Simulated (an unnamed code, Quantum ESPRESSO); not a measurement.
# Simulated XPS, UPS and emission spectra of InPd, part 4 of 6

What would valence photoemission of InPd look like, and what sets its shape?

The unnamed code and Quantum ESPRESSO 7.5; DFT, PBEsol, plane-wave PAW, default files, scalar-relativistic (the session's first sound run).

So far. Step 4 (With LDA): Of the bands kept, 2 cross the Fermi level on this path. Step 5 (Quantum ESPRESSO: self-consistent run): The run ends at a pressure of -3.95 GPa.

## Step 6: Quantum ESPRESSO: denser mesh

Level of this step: DFT, PBEsol, plane waves, ultrasoft GBRV pseudopotentials, scalar-relativistic (Quantum ESPRESSO).

The levels for the density of states are solved on the fixed potential, without another SCF cycle.

File nscf.in:

```
&control
  calculation = 'nscf'
  prefix = 'pes'
  outdir = './tmp'
  pseudo_dir = './pp'
  verbosity = 'high'
/
&system
  ibrav = 0
  nat = 2
  ntyp = 2
  ecutwfc = 40.0
  ecutrho = 200.0
  occupations = 'smearing'
  nbnd = 23
  smearing = 'fd'
  degauss = 0.00367
/
&electrons
  conv_thr = 2e-09
  mixing_beta = 0.5
  electron_maxstep = 120
  diago_full_acc = .true.
/
ATOMIC_SPECIES
In 114.8180 in_pbesol_v1.4.uspp.F.UPF
Pd 106.4200 pd_pbesol_v1.4.uspp.F.UPF
CELL_PARAMETERS angstrom
 3.271884780 0.000000000 0.000000000
 0.000000000 3.271884780 0.000000000
 0.000000000 0.000000000 3.271884780
ATOMIC_POSITIONS crystal
In 0.000000000 0.000000000 0.000000000
Pd 0.500000000 0.500000000 0.500000000
K_POINTS automatic
18 18 18 0 0 0
```

Run with:

```console
> OMP_NUM_THREADS=1 mpirun -n 4 pw.x -nk 4 -in nscf.in > nscf.out
```

What it wrote:

```text
[banner, memory and clock lines left out]
Program PWSCF v.7.5 starts

          URL

     Atomic positions and unit cell read from directory:
     ./tmp/pes.save/

     Message from routine setup:
     using ibrav=0 with symmetry is DISCOURAGED, use correct ibrav instead

     G-vector sticks info

     bravais-lattice index     =            0
     lattice parameter (alat)  =       6.1830  a.u.
     unit-cell volume          =     236.3690 (a.u.)^3
     number of atoms/cell      =            2
     number of atomic types    =            2
     number of electrons       =        29.00
     number of Kohn-Sham states=           23
     kinetic-energy cutoff     =      40.0000  Ry
     charge density cutoff     =     200.0000  Ry
     Exchange-correlation= SLA  PW   PSX  PSC
                           (   1   4  10   8   0   0   0)

     celldm(1)=   6.182966  celldm(2)=   0.000000  celldm(3)=   0.000000
     celldm(4)=   0.000000  celldm(5)=   0.000000  celldm(6)=   0.000000

     crystal axes: (cart. coord. in units of alat)
               a(1) = (   1.000000   0.000000   0.000000 )
               a(2) = (   0.000000   1.000000   0.000000 )
               a(3) = (   0.000000   0.000000   1.000000 )

     reciprocal axes: (cart. coord. in units 2 pi/alat)
               b(1) = (  1.000000  0.000000  0.000000 )
               b(2) = (  0.000000  1.000000  0.000000 )
               b(3) = (  0.000000  0.000000  1.000000 )

     PseudoPot. # 1 for In read from file:
     ./pp/in_pbesol_v1.4.uspp.F.UPF
     Pseudo is Ultrasoft + core correction, Zval = 13.0
     Generated by new atomic code, or converted to UPF format
     Using radial grid of  889 points,  6 beta functions with:
                l(1) =   0
                l(2) =   0
                l(3) =   1
                l(4) =   1
                l(5) =   2
                l(6) =   2
     Q(r) pseudized with  6 coefficients,  rinner =    1.400   1.400   1.400
                                                       1.400   1.400

     PseudoPot. # 2 for Pd read from file:
     ./pp/pd_pbesol_v1.4.uspp.F.UPF
     Pseudo is Ultrasoft + core correction, Zval = 16.0
     Generated by new atomic code, or converted to UPF format
     Using radial grid of  887 points,  6 beta functions with:
                l(1) =   0
                l(2) =   0
                l(3) =   1
                l(4) =   1
                l(5) =   2
                l(6) =   2
     Q(r) pseudized with  8 coefficients,  rinner =    1.130   1.130   1.130
                                                       1.130   1.130

     atomic species   valence    mass     pseudopotential
     In               13.00   114.81800     In( 1.00)
     Pd               16.00   106.42000     Pd( 1.00)

     48 Sym. Ops., with inversion, found

                                    s                        frac. trans.

      isym =  1     identity

 cryst.   s( 1) = (     1          0          0      )
                  (     0          1          0      )
                  (     0          0          1      )

 cart.    s( 1) = (  1.0000000  0.0000000  0.0000000 )
                  (  0.0000000  1.0000000  0.0000000 )
                  (  0.0000000  0.0000000  1.0000000 )

      isym =  2     180 deg rotation - cart. axis [0,0,1]

 cryst.   s( 2) = (    -1          0          0      )
                  (     0         -1          0      )
                  (     0          0          1      )

 cart.    s( 2) = ( -1.0000000  0.0000000  0.0000000 )
                  (  0.0000000 -1.0000000  0.0000000 )
                  (  0.0000000  0.0000000  1.0000000 )

      isym =  3     180 deg rotation - cart. axis [0,1,0]

 cryst.   s( 3) = (    -1          0          0      )
                  (     0          1          0      )
                  (     0          0         -1      )

 cart.    s( 3) = ( -1.0000000  0.0000000  0.0000000 )
                  (  0.0000000  1.0000000  0.0000000 )
                  (  0.0000000  0.0000000 -1.0000000 )

      isym =  4     180 deg rotation - cart. axis [1,0,0]

 cryst.   s( 4) = (     1          0          0      )
                  (     0         -1          0      )
                  (     0          0         -1      )

 cart.    s( 4) = (  1.0000000  0.0000000  0.0000000 )
                  (  0.0000000 -1.0000000  0.0000000 )
                  (  0.0000000  0.0000000 -1.0000000 )

      isym =  5     180 deg rotation - cart. axis [1,1,0]

 cryst.   s( 5) = (     0          1          0      )
[...]
cart.    s( 5) = (  0.0000000  1.0000000  0.0000000 )
[...]
isym =  6     180 deg rotation - cart. axis [1,-1,0]

 cryst.   s( 6) = (     0         -1          0      )
[...]
cart.    s( 6) = (  0.0000000 -1.0000000  0.0000000 )
[...]
isym =  7      90 deg rotation - cart. axis [0,0,-1]

 cryst.   s( 7) = (     0         -1          0      )
[...]
cart.    s( 7) = (  0.0000000  1.0000000  0.0000000 )
[...]
isym =  8      90 deg rotation - cart. axis [0,0,1]

 cryst.   s( 8) = (     0          1          0      )
[...]
cart.    s( 8) = (  0.0000000 -1.0000000  0.0000000 )
[...]
isym =  9     180 deg rotation - cart. axis [1,0,1]

 cryst.   s( 9) = (     0          0          1      )
[...]
cart.    s( 9) = (  0.0000000  0.0000000  1.0000000 )
[...]
isym = 10     180 deg rotation - cart. axis [-1,0,1]

 cryst.   s(10) = (     0          0         -1      )
[...]
cart.    s(10) = (  0.0000000  0.0000000 -1.0000000 )
[...]
isym = 11      90 deg rotation - cart. axis [0,1,0]

 cryst.   s(11) = (     0          0         -1      )
[...]
cart.    s(11) = (  0.0000000  0.0000000  1.0000000 )
[...]
isym = 12      90 deg rotation - cart. axis [0,-1,0]

 cryst.   s(12) = (     0          0          1      )
[...]
cart.    s(12) = (  0.0000000  0.0000000 -1.0000000 )
[...]
isym = 13     180 deg rotation - cart. axis [0,1,1]

 cryst.   s(13) = (    -1          0          0      )
[...]
cart.    s(13) = ( -1.0000000  0.0000000  0.0000000 )
[...]
isym = 14     180 deg rotation - cart. axis [0,1,-1]

 cryst.   s(14) = (    -1          0          0      )
[...]
cart.    s(14) = ( -1.0000000  0.0000000  0.0000000 )
[...]
isym = 15      90 deg rotation - cart. axis [-1,0,0]

 cryst.   s(15) = (     1          0          0      )
[...]
k = 0.0000 0.0000 0.0000 (  1021 PWs)   bands (ev):

   -34.1326 -34.1326 -34.1326   1.2501   1.2501   1.6634   1.6634   1.6634
     6.0063  12.3148  12.3148  13.8564  13.8564  13.8564  20.2964  20.2964
    20.2964  25.4479  26.7706  26.7706  31.0033  32.2844  32.2844

     occupation numbers
     1.0000   1.0000   1.0000   1.0000   1.0000   1.0000   1.0000   1.0000
     1.0000   1.0000   1.0000   1.0000   1.0000   1.0000   0.0000   0.0000
     0.0000   0.0000   0.0000   0.0000   0.0000   0.0000   0.0000

          k = 0.0000 0.0000 0.0556 (  1021 PWs)   bands (ev):

   -34.1335 -34.1325 -34.1325   1.2518   1.2608   1.6601   1.6601   1.6644
     6.0556  12.3149  12.3238  13.8177  13.8177  13.8539  19.9257  20.3968
    20.3968  25.6477  26.7551  27.0211  31.0034  32.1485  32.3007

     occupation numbers
     1.0000   1.0000   1.0000   1.0000   1.0000   1.0000   1.0000   1.0000
     1.0000   1.0000   1.0000   1.0000   1.0000   1.0000   0.0000   0.0000
     0.0000   0.0000   0.0000   0.0000   0.0000   0.0000   0.0000

          k = 0.0000 0.0000 0.1111 (  1013 PWs)   bands (ev):

   -34.1363 -34.1323 -34.1323   1.2570   1.2918   1.6510   1.6510   1.6673
     6.2033  12.3152  12.3444  13.7107  13.7107  13.8467  19.0565  20.6889
    20.6889  25.8849  26.7096  27.8984  31.0045  31.8071  32.3018

     occupation numbers
     1.0000   1.0000   1.0000   1.0000   1.0000   1.0000   1.0000   1.0000
     1.0000   1.0000   1.0000   1.0000   1.0000   1.0000   0.0000   0.0000
     0.0000   0.0000   0.0000   0.0000   0.0000   0.0000   0.0000

          k = 0.0000 0.0000 0.1667 (  1001 PWs)   bands (ev):

   -34.1406 -34.1320 -34.1320   1.2650   1.3393   1.6369   1.6369   1.6719
     6.4488  12.3156  12.3559  13.5575  13.5575  13.8356  18.0245  21.1499
    21.1499  25.9864  26.6367  29.2582  31.0112  31.3837  32.1181

     occupation numbers
     1.0000   1.0000   1.0000   1.0000   1.0000   1.0000   1.0000   1.0000
     1.0000   1.0000   1.0000   1.0000   1.0000   1.0000   0.0000   0.0000
     0.0000   0.0000   0.0000   0.0000   0.0000   0.0000   0.0000

          k = 0.0000 0.0000 0.2222 (  1001 PWs)   bands (ev):

[...]
21.7523  26.0496  26.5422  30.7096  30.9700  31.1638  31.5462

     occupation numbers
[...]
0.0000   0.0000   0.0000   0.0000   0.0000   0.0000   0.0000

          k = 0.0000 0.0000 0.2778 (  1004 PWs)   bands (ev):

[...]
22.4702  26.1316  26.4355  30.6146  30.6462  30.6462  30.7260

     occupation numbers
[...]
0.0000   0.0000   0.0000   0.0000   0.0000   0.0000   0.0000

          k = 0.0000 0.0000 0.3333 (  1000 PWs)   bands (ev):

[...]
23.2805  26.2668  26.3300  29.6027  29.6027  29.7645  30.3375

     occupation numbers
[...]
0.0000   0.0000   0.0000   0.0000   0.0000   0.0000   0.0000

          k = 0.0000 0.0000 0.3889 (  1004 PWs)   bands (ev):

[...]
24.1585  26.2403  26.4814  28.5279  28.5279  28.8347  30.1430

     occupation numbers
[...]
0.0000   0.0000   0.0000   0.0000   0.0000   0.0000   0.0000

          k = 0.0000 0.0000 0.4444 (  1016 PWs)   bands (ev):

[...]
occupation numbers
[...]
k = 0.0000 0.0000-0.5000 (  1020 PWs)   bands (ev):

[...]
occupation numbers
[...]
k = 0.0000 0.0556 0.0556 (  1009 PWs)   bands (ev):

[...]
occupation numbers
[...]
k = 0.0000 0.0556 0.1111 (  1002 PWs)   bands (ev):

[...]
occupation numbers
[...]
k = 0.0000 0.0556 0.1667 (   998 PWs)   bands (ev):

[...]
occupation numbers
[...]
k = 0.0000 0.0556 0.2222 (  1006 PWs)   bands (ev):

[...]
occupation numbers
[...]
k = 0.0000 0.0556 0.2778 (  1005 PWs)   bands (ev):

[...]
occupation numbers
[...]
k = 0.0000 0.0556 0.3333 (  1008 PWs)   bands (ev):

[...]
occupation numbers
[...]
k = 0.0000 0.0556 0.3889 (  1011 PWs)   bands (ev):

[...]
k = 0.0000 0.0556-0.5000 (  1018 PWs)   bands (ev):

[...]
k = 0.0000 0.1111-0.5000 (  1012 PWs)   bands (ev):

[...]
k = 0.0000 0.1667-0.5000 (  1010 PWs)   bands (ev):

[...]
k = 0.0000 0.2222-0.5000 (  1000 PWs)   bands (ev):

[...]
k = 0.0000 0.2778-0.5000 (  1008 PWs)   bands (ev):

[...]
k = 0.0000 0.3333-0.5000 (  1020 PWs)   bands (ev):

[...]
k = 0.0000 0.3889-0.5000 (  1012 PWs)   bands (ev):

[...]
k = 0.0000 0.4444-0.5000 (  1020 PWs)   bands (ev):

[...]
k = 0.0000-0.5000-0.5000 (  1024 PWs)   bands (ev):

[...]
k = 0.0556 0.0556-0.5000 (  1016 PWs)   bands (ev):

[...]
k = 0.0556 0.1111-0.5000 (  1014 PWs)   bands (ev):

[...]
k = 0.0556 0.1667-0.5000 (  1010 PWs)   bands (ev):

[...]
k = 0.0556 0.2222-0.5000 (  1000 PWs)   bands (ev):

[...]
k = 0.0556 0.2778-0.5000 (  1008 PWs)   bands (ev):

[...]
k = 0.0556 0.3333-0.5000 (  1014 PWs)   bands (ev):

[...]
k = 0.0556 0.3889-0.5000 (  1014 PWs)   bands (ev):

[...]
k = 0.0556 0.4444 0.4444 (  1020 PWs)   bands (ev):

[...]
k = 0.0556 0.4444-0.5000 (  1014 PWs)   bands (ev):

[...]
occupation numbers
[...]
k = 0.0556-0.5000-0.5000 (  1008 PWs)   bands (ev):

[...]
occupation numbers
[...]
k = 0.1111 0.1111 0.1111 (  1000 PWs)   bands (ev):

[...]
occupation numbers
[...]
k = 0.1111 0.1111 0.1667 (  1006 PWs)   bands (ev):

[...]
occupation numbers
[...]
k = 0.1111 0.1111 0.2222 (  1002 PWs)   bands (ev):

[...]
20.7177  27.6907  28.0122  29.2851  29.5656  30.8130  31.0793

     occupation numbers
[...]
0.0000   0.0000   0.0000   0.0000   0.0000   0.0000   0.0000

          k = 0.1111 0.1111 0.2778 (  1008 PWs)   bands (ev):

[...]
21.3305  27.3847  27.7642  28.5234  29.1252  30.9790  31.6160

     occupation numbers
[...]
0.0000   0.0000   0.0000   0.0000   0.0000   0.0000   0.0000

          k = 0.1111 0.1111 0.3333 (  1019 PWs)   bands (ev):

[...]
8.0810  11.9150  12.4468  12.9566  13.2114  13.6780  15.9040  21.5075
    21.9925  26.8064  26.8941  28.5580  28.9164  30.9848  31.5351

     occupation numbers
     1.0000   1.0000   1.0000   1.0000   1.0000   1.0000   1.0000   1.0000
     1.0000   1.0000   1.0000   1.0000   1.0000   1.0000   0.9956   0.0000
     0.0000   0.0000   0.0000   0.0000   0.0000   0.0000   0.0000

          k = 0.1111 0.1111 0.3889 (  1014 PWs)   bands (ev):

   -34.1601 -34.1339 -34.1338   1.3607   1.5272   1.5478   1.5972   1.6535
     8.6445  11.4362  12.4698  12.8258  13.2510  13.6839  15.3929  22.1430
    22.6605  25.7937  26.3091  28.7853  28.8580  30.9851  31.1725

     occupation numbers
     1.0000   1.0000   1.0000   1.0000   1.0000   1.0000   1.0000   1.0000
     1.0000   1.0000   1.0000   1.0000   1.0000   1.0000   1.0000   0.0000
     0.0000   0.0000   0.0000   0.0000   0.0000   0.0000   0.0000

          k = 0.1111 0.1111 0.4444 (  1007 PWs)   bands (ev):

   -34.1629 -34.1336 -34.1336   1.3653   1.5151   1.5382   1.6282   1.6550
     9.2278  10.8785  12.4927  12.7356
```

This step gave:

```
Fermi energy : 16.17 eV
```

(Continued in part 5 of 6.)

[Logs are printed without paths, hosts, clocks, repeated set-up lines and the standing remarks that a program may print on its own settings, such as how far it seeks lower states.]

[Hosts, paths, dates, database ids (printed as entryN), source tags and the programs' standing remarks are cut or masked in the printed files.]

[Maps of the electrostatic potential energy from the unnamed code leave out the sawtooth potential of an applied field or a dipole correction, so their vacuum need not be flat; work functions include it.]

[Peak lists hold at most the 14 tallest peaks of each spectrum; further lines can be left out.]
